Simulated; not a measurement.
# V_F (0) in a 64-atom cell of BaSnF6 (R-3), part 2 of 2

Wanted: the geometry of V_F at charge 0 in BaSnF6 (R-3), and the states that it brings. We take a cell of 64 host atoms with 1 F taken out.

Plane-wave PAW DFT, LDA; relaxation and single points of a defect supercell.

So far: Starting point; Relaxation, LDA.

## 3. Single point

Level of this step: plane-wave PAW DFT, LDA; single point of a neutral defect supercell on the structure relaxed with LDA.

The relaxed structure is kept and the sampling changed to a 2×2×2 shifted mesh. This run also reports how far each state near the gap is spread, and the spin density at the nuclei.

The sampling is now a 2×2×2 shifted mesh.

Input file q0_M1.point/input.yaml:

```yaml
crystal:
  checkpoint: "../q0_M1.relax.run"
  host: checkpoint
basis:
  ecutwfc: 420
  xc_grid: 2
hamiltonian:
  xc: lda
kpoints:
  mp_grid: { grid: [2, 2, 2], shift: [0.5, 0.5, 0.5] }
magnetization:
  spin_polarized: true
  initial_magnetization: 1
  spin_locking: { lock_magnetization: hard }
scf:
  occupations: { method: fermi_dirac, width: 0.01 }
  max_iter: 60
output:
  forces: true
  eigenvalues: true
  charged_corrections:
    epsilon: [2.53, 2.53, 2.65]
    static_epsilon: [8.72, 8.72, 8.58]
    defect_position: [0.635119, 0.58194, 0.284689]
  eigenstates: { localisation: true }
  populations: true
  efg: {}
  band_densities: [{ bands: [v1, v1] }, { bands: [c1, c1] }]
  write_density: true
  write_potential: true
  volumetric_format: npy
checkpoint:
  write: "../q0_M1.point.run"
  compress: false
  write_wavefunctions: false
  write_every: 100000
```

Run with:

```
$ dft run input.yaml --threads 4 --pin off --max-ram 6594MiB --backend cpu --events-out ev --progress --plain --runs-dir out
```

Numbers of over 12 decimals in the logs are rounded to 6 here.

What it wrote:

```text
[...]
crystal.checkpoint: the structure is that of <dir>, a `relax` run, at its step 6: its result, under lda at a charge of 0 e; 63 atoms read, 0 with a starting moment; no density is read with it (checkpoint.read); crystal.structure_sha256 for this input is
Sn, Ba: output.efg is read without spin–orbit coupling, which moves field gradients at and beside such atoms by some per cent and up to a factor of two; PAW files take it under magnetization.noncollinear and magnetization.spin_orbit
[...]
Crystal: 63 atoms, lattice volume = 867.372 Å³
Basis set: ecut = 420 eV, 16907 PW (Γ), exchange–correlation on 144×144×144 points (8 copies of the dense FFT grid, shifted against one another)
Bands: 324, of which v1, the nominal top of the filled ones, is band 261 counted from 1 (260 counted from 0)
Symmetry: 1 space group operations
[...]
k-points: 4 of 8 (time reversal used)
[...]
Starting moments: Σ|m| = 1 μB on 63 of 63 sites
[...]
SCF iter   1: F=—  HF=-130681.003507 eV  |F-HF|=—  |Δ(HF+E_count)|=         —  Δρ=5.78e-2 (↑5.74e-2 ↓5.78e-2)  dr2=1.04e2  dr2_m=1.79e-1  M=1.000 μB ∫|m|=1.088 μB  β_m=0.30  ethr=3.10e-3  ⟨swp⟩=10.6  Hψ=15190  notcnv=0  defer=379
[...]
SCF iter  12: F=-130642.436696 eV  HF=-130642.436696 eV  |F-HF|=9.15e-9  |Δ(HF+E_count)|=   1.01e-7  Δρ=7.38e-7 (↑6.89e-7 ↓7.38e-7)  dr2=2.27e-8  dr2_m=5.15e-11  M=1.000 μB ∫|m|=1.062 μB  ethr=1.92e-11  ⟨swp⟩=26.8  Hψ=29185  notcnv=0
SCF 1 converged in 12 iterations: F = -130642.436696 eV  dr2 = 2.27e-8
[...]
SCF converged after 12 iterations
[...]
Magnetization: 1.0000 μB (261.0000 up, 260.0000 down)
Absolute magnetization: 1.0362 μB (∫|ρ↑−ρ↓|, with the PAW one-centre terms)
[...]
Per-site moments (μB) at R_I (Å): [(0.000151036, 1.115435), (9.627480758646072e-5, 0.808763), (8.229292393637053e-5, 0.814391), [... 60 left out ...]
Free energy (F): -130642.436696 eV
[...]
Internal energy: -130642.436696 eV  (E = F + TS)
E sigma→0 (E₀):  -130642.436696 eV
Fermi energy:    7.652799 (↑ 8.473264, ↓ 5.980636) eV
[...]
--- Forces (eV/Å), atoms counted from 1 ---
  atom   1  Ba    -0.00010415    -0.01040279    -0.00304476
  atom   2  Sn     0.00036496     0.00100355     0.00403105
  [... 4 atoms left out ...]
  atom   7  F     -0.00178504     0.00343130    -0.00077480
  [... 13 atoms left out ...]
  atom  21  F     -0.01233572    -0.01333955     0.00270729
  [... 16 atoms left out ...]
  atom  38  F      0.00185963    -0.01247764     0.00692150
  atom  39  F      0.00820230     0.00416218     0.00391830
  [... 9 atoms left out ...]
  atom  49  Ba     0.00337890    -0.00857766     0.02594221
  atom  50  Sn     0.02282354    -0.06452617    -0.05429328
  atom  51  F      0.03974327     0.05560587    -0.03912474
  [... 3 atoms left out ...]
  atom  55  F     -0.05624042     0.03098252    -0.04126895
  atom  56  Ba     0.00253956     0.02712209     0.00192397
  [... 2 atoms left out ...]
  atom  59  F      0.01209540    -0.01137819     0.00866253
  [... 4 atoms left out ...]
  max |Σ_I F_I| component: 2.67e-5 eV/Å
--- PAW observables at the nuclei: V_zz in 10²¹ V/m², potentials from the cell's mean, atoms counted from 1 ---
  [... 12 lines on atoms farther from the defect left out ...]
  atom   7  F  V_zz =   +11.330962   η = 0.3320   by run symmetry: allowed
            electrostatic potential = -739.177559 V   contact ρ = 3085.558949 e/Å³   contact ρ_s (e/Å³): all electrons +0.014903, valence +0.016071
  [... 26 lines on atoms farther from the defect left out ...]
  atom  21  F  V_zz =   +11.116982   η = 0.2154   by run symmetry: allowed
[...]
atom  38  F  V_zz =   +10.457128   η = 0.2306   by run symmetry: allowed
[...]
atom  39  F  V_zz =   +10.758531   η = 0.2890   by run symmetry: allowed
[...]
atom  49  Ba V_zz =    +8.773260   η = 0.3333   by run symmetry: allowed
[...]
atom  50  Sn V_zz =    -5.367665   η = 0.8676   by run symmetry: allowed
[...]
atom  51  F  V_zz =    +9.094898   η = 0.3985   by run symmetry: allowed
[...]
atom  55  F  V_zz =    +9.260561   η = 0.4676   by run symmetry: allowed
[...]
atom  56  Ba V_zz =    -6.567180   η = 0.3651   by run symmetry: allowed
[...]
atom  59  F  V_zz =   +11.054797   η = 0.3059   by run symmetry: allowed
[...]
--- Band table (eV; the first three rows and the last of 8) ---
[...]
[... further k-points left out ...]
--- Löwdin populations: 63 sites ---
  site symbol       q [e]    m [muB]
     0     Ba      8.1863     0.0021
     1     Sn     12.0865     0.0001
  [... 4 atoms left out ...]
     6      F      7.5610     0.0006
  [... 13 atoms left out ...]
    20      F      7.5593     0.0047
  [... 16 atoms left out ...]
    37      F      7.5657     0.0023
    38      F      7.5583     0.0028
  [... 9 atoms left out ...]
    48     Ba      8.1931     0.0148
    49     Sn     12.5660     0.5655
    50      F      7.5713     0.0859
  [... 3 atoms left out ...]
    54      F      7.5712     0.0835
    55     Ba      8.1859     0.0110
  [... 2 atoms left out ...]
    58      F      7.5548     0.0040
  [... 4 atoms left out ...]
  spilling = 0.005768 (of n_electrons = 521.000000)
--- Band densities, each state counted as filled ---
  window                                       electrons  max residual (eV)  cut levels
  bands: [v1, v1]                    1.000000 + 1.000000             1.1e-4           0
  bands: [c1, c1]                    1.000000 + 1.000000             2.0e-4           0
```

Elapsed: 4.9 min, on 4 threads of Arm Neoverse V1, shared host; peak memory 5.3 GiB; 19 min of CPU time.

Under LDA at a 2×2×2 shifted mesh the largest force component on this structure is 0.06 eV/Å.

From eigenstates.tsv, first k-point; energies on the run's zero. The participation number counts the atoms that a state is spread over, of 63; bands count from 0.

```csv
spin,band,energy (eV),occupation,participation,largest share on,share
down,254,3.691,1.00,28.1,F24,0.09
down,255,3.762,1.00,9.7,F51,0.25
down,256,3.810,1.00,8.5,F54,0.25
down,257,3.836,1.00,7.6,F52,0.27
down,258,3.868,1.00,7.5,F53,0.27
down,259,3.983,1.00,5.8,F55,0.31
down,260,7.981,0.00,4.4,Sn50,0.43
down,261,9.729,0.00,42.4,Sn2,0.06
down,262,10.072,0.00,24.6,Sn57,0.10
down,263,10.091,0.00,25.4,Sn18,0.11
down,264,10.206,0.00,15.1,Sn10,0.19
up,255,3.719,1.00,13.6,F51,0.18
up,256,3.763,1.00,8.0,F52,0.25
up,257,3.785,1.00,6.4,F54,0.33
up,258,3.818,1.00,8.6,F53,0.23
up,259,3.914,1.00,6.9,F55,0.27
up,260,7.330,1.00,4.2,Sn50,0.44
up,261,9.720,0.00,42.4,Sn2,0.06
up,262,10.067,0.00,24.6,Sn57,0.10
up,263,10.086,0.00,25.1,Sn18,0.11
up,264,10.203,0.00,15.1,Sn10,0.19
up,265,10.264,0.00,25.5,Sn2,0.10
```

Under LDA at the first k-point of a 2×2×2 shifted mesh, the highest filled state is spin up, spread over 4 of 63 atoms, and the lowest empty one, 0.65 eV above it, is spin down, spread over 4 of 63 atoms.

Löwdin populations of the atoms near the centre, and their excess over far atoms of the same element, which can also hold differences between inequivalent host sites (the log counts sites from 0):

```
atom  distance from the centre (Å)  electrons  excess
Sn50                          1.84     12.566   0.477
 F38                          2.51      7.566   0.008
 F21                          2.59      7.559   0.002
 F51                          2.61      7.571   0.014
 F55                          2.62      7.571   0.014
  F7                          2.70      7.561   0.003
Ba56                          2.84      8.186  -0.001
 F59                          2.90      7.555  -0.003
```

The largest moments in the atoms' spheres: Sn50 0.10, F51 0.09, F55 0.09, F52 0.08, F53 0.08, F54 0.01 μB.

Isotropic hyperfine couplings from the contact spin densities (Fermi contact term with core polarisation, no dipolar part), the largest:

```csv
atom,isotope,distance from the centre (Å),contact spin density (e/Å³),A (MHz)
Sn50,119Sn,1.84,66.8,-16580.4
F55,19F,2.62,0.667,415.8
F51,19F,2.61,0.647,403.2
F53,19F,3.03,0.595,371.0
F52,19F,3.02,0.574,357.7
F21,19F,2.59,0.107,66.7
Sn18,119Sn,4.17,0.225,-56.0
F59,19F,2.90,0.0855,53.3
Sn57,119Sn,4.51,0.193,-47.9
F54,19F,3.82,0.0666,41.5
```

Spin density in the ab plane at fractional z = 0.283, through the centre, with atoms of Sn and F within 0.45 Å of it.

Values in e/Å³, 13 rows by 16 columns, each cell a mean:
```
0.00 0.00 0.00 0.00 0.00 0.00 0.00 0.00 0.00 0.00 0.00 0.00 0.00 0.00 0.00 0.00
0.00 0.00 0.00 0.00 0.00 0.00 0.00 0.00 0.00 0.00 0.00 0.00 0.00 0.00 0.00 0.00
0.00 0.00 0.00 0.00 0.00 0.00 0.00 0.00 0.00 0.00 0.02 0.03 0.00 0.01 0.00 0.00
0.00 0.00 0.00 0.00 0.00 0.00 0.00 0.00 0.00 0.02 0.09 0.02 0.00 0.02 0.00 0.00
0.00 0.00 0.00 0.00 0.00 0.00 0.00 0.00 0.01 0.03 0.11 0.14 0.09 0.02 0.00 0.00
0.00 0.00 0.00 0.00 0.00 0.00 0.00 0.00 0.00 0.02 0.04 0.04 0.02 0.01 0.00 0.00
0.00 0.00 0.00 0.00 0.00 0.00 0.00 0.00 0.00 0.00 0.01 0.01 0.00 0.00 0.00 0.00
0.00 0.00 0.00 0.00 0.00 0.00 0.00 0.00 0.00 0.00 0.00 0.00 0.00 0.00 0.00 0.00
0.00 0.00 0.00 0.00 0.00 0.00 0.00 0.00 0.00 0.00 0.00 0.00 0.00 0.00 0.00 0.00
0.00 0.00 0.00 0.00 0.00 0.00 0.00 0.00 0.00 0.00 0.00 0.00 0.00 0.00 0.00 0.00
0.00 0.00 0.00 0.00 0.00 0.00 0.00 0.00 0.00 0.00 0.00 0.00 0.00 0.00 0.00 0.00
0.00 0.00 0.00 0.00 0.00 0.00 0.00 0.00 0.00 0.00 0.00 0.00 0.00 0.00 0.00 0.00
0.00 0.00 0.00 0.00 0.00 0.00 0.00 0.00 0.00 0.00 0.00 0.00 0.00 0.00 0.00 0.00
```
Columns run along a (9.6 Å), rows up along b (9.6 Å). Atoms in or near the plane, at fractional coordinates: Sn at (0.25, 0.25), F at (0.13, 0.08), Sn at (0.25, 0.75), F at (0.14, 0.57), Sn at (0.75, 0.25), F at (0.63, 0.08), Sn at (0.74, 0.74).

Electrostatic potential energy in the ab plane at fractional z = 0.283, through the centre, with atoms of Sn and F within 0.45 Å of it. With pseudopotentials it is smooth inside the atoms' cores, unlike the true potential.

Values in eV, 13 rows by 16 columns, each cell a mean:
```
 12  12  12  12  12   6   0  11  12  12  13  13  12   8   6  11
 12  12  10   5   1   2   6  12  12  12  10   6   3   4   8  12
 13  11   3  -6   2  -7   6  12  13  11   1  -3   0  -6   8  12
 13  11  -1  -3   6  -7   4  10  12  10  -4   5   9  -6   8  12
 13   6  -8  -5  -2   5   9  12  12  10   5  -3  -3   6  11  13
 12 -11 -21  -2  11  12  12  12  12  11  11  10  10  12  12  12
 12   8   4  12  13  11   7  11  12  12  12  12  12  10   8  11
 12  12  12  10   8   4  -2  11  12  12  11   9   8   4   1  11
 13  12   7  -5  -6  -4   8  12  13  11   6  -5  -6  -4   8  12
 13  10  -2   0  11  -7   6  12  13  10  -3   2  11  -8   6  12
 13  10   0  -7  -5  -1   8  12  13  10  -2  -7  -6   0   9  12
 12  -9 -20  -2   8  10  12  13  12 -10 -21  -1   8  11  12  13
 12  -4 -10   8  13  12  12  12  12  -3  -8  10  13  13  12  12
```
Columns run along a (9.6 Å; values clipped at the 3rd and 97th percentile), rows up along b (9.6 Å). Atoms in or near the plane, at fractional coordinates: Sn at (0.25, 0.25), F at (0.13, 0.08), Sn at (0.25, 0.75), F at (0.14, 0.57), Sn at (0.75, 0.25), F at (0.63, 0.08), Sn at (0.74, 0.74).

Valence density in the ab plane at fractional z = 0.283, through the centre, with atoms of Sn and F within 0.45 Å of it. It is the smooth field of the valence electrons, not physical close to the nuclei.

Values in units of 1e0 e/Å³, 13 rows by 16 columns, each cell a mean:
```
0.0 0.1 0.1 0.1 0.1 0.7 1.2 0.3 0.1 0.1 0.1 0.1 0.1 0.7 0.8 0.2
0.0 0.0 0.1 0.2 0.3 0.6 0.6 0.2 0.0 0.0 0.1 0.2 0.3 0.7 0.6 0.1
0.0 0.1 0.2 1.8 4.1 1.1 0.2 0.1 0.0 0.1 0.3 2.4 3.8 0.8 0.2 0.1
0.1 0.1 0.3 2.9 5.5 1.3 0.7 0.5 0.1 0.1 0.6 5.2 6.6 1.0 0.5 0.3
0.1 0.7 2.3 1.0 0.4 0.3 0.4 0.3 0.1 0.1 0.2 0.7 0.6 0.2 0.2 0.1
0.2 3.2 9.0 1.6 0.1 0.1 0.1 0.1 0.0 0.0 0.1 0.1 0.1 0.1 0.1 0.0
0.1 0.5 1.0 0.2 0.1 0.3 0.7 0.2 0.0 0.0 0.0 0.0 0.1 0.4 0.6 0.2
0.0 0.0 0.1 0.1 0.2 0.8 1.3 0.3 0.0 0.0 0.1 0.1 0.2 0.8 1.1 0.2
0.0 0.0 0.1 0.7 1.4 0.6 0.3 0.1 0.0 0.1 0.2 0.8 1.4 0.6 0.2 0.1
0.1 0.1 0.3 3.6 6.7 1.4 0.4 0.2 0.1 0.1 0.4 3.9 6.5 1.2 0.4 0.2
0.1 0.2 0.7 1.3 1.5 0.5 0.5 0.3 0.1 0.3 0.8 1.3 1.4 0.5 0.5 0.2
0.2 3.0 7.4 1.3 0.1 0.1 0.1 0.1 0.2 3.6 7.4 1.2 0.1 0.1 0.1 0.1
0.2 2.0 3.8 0.5 0.1 0.1 0.2 0.1 0.2 2.0 3.3 0.5 0.1 0.1 0.1 0.1
```
Columns run along a (9.6 Å), rows up along b (9.6 Å). Atoms in or near the plane, at fractional coordinates: Sn at (0.25, 0.25), F at (0.13, 0.08), Sn at (0.25, 0.75), F at (0.14, 0.57), Sn at (0.75, 0.25), F at (0.63, 0.08), Sn at (0.74, 0.74).

## 4. What came out

| Item | Value |
| --- | --- |
| charge | 0 |
| total moment | 1.00 μB, locked in the input |
| energy gained in the first finished relaxation of this state as set up | 0.74 eV, from the randomly displaced start |
| largest displacement from the ideal sites | 0.20 Å |
| atoms nearest to the centre | Sn 1.84, F 2.51, F 2.59, F 2.61, F 2.62, F 2.70 Å |
| highest filled state at the first k-point | spin up, spread over 4 of 63 atoms |
| lowest empty state at the first k-point | 0.65 eV above it, spin down, spread over 4 of 63 atoms |
| largest contact hyperfine coupling | -16580 MHz (119Sn, Sn50) |

**Reading.** At charge 0 the cell relaxes by 0.74 eV from its start (a figure that depends in part on that start) in its first finished relaxation; after the last one (LDA) atoms stand up to 0.20 Å from the ideal sites; at the first k-point the highest filled state is spread over 4 of 63 atoms and the lowest empty one lies 0.65 eV above it. place-levels (LDA) holds charge 0 at 1 μB, and puts (+1/0) at 3.94 eV and (0/−1) at 4.01 eV above the valence top, with a gap of 5.42 eV. The energy fell by 0.740 eV from the randomly displaced start; against the sites as typed, F38 ends farthest off, by 0.20 Å, once the mean shift is taken out. Limits: LDA makes the gap too small and tends to spread out bound carriers; spin–orbit coupling, which can matter with heavy atoms, is left out.

[Logs are printed without paths, hosts, clocks, repeated set-up lines and the standing remarks that a program may print on its own settings, such as how far it seeks lower states.]

[Hosts, paths, dates, database ids (printed as entryN), source tags and the programs' standing remarks are cut or masked in the printed files.]

[A defect's name tells the site on which it was built; relaxed atoms can leave that site.]

[For some hosts the program warned that the k-mesh of the response run may be too coarse for force constants and the static dielectric constant; such warnings are not shown here.]
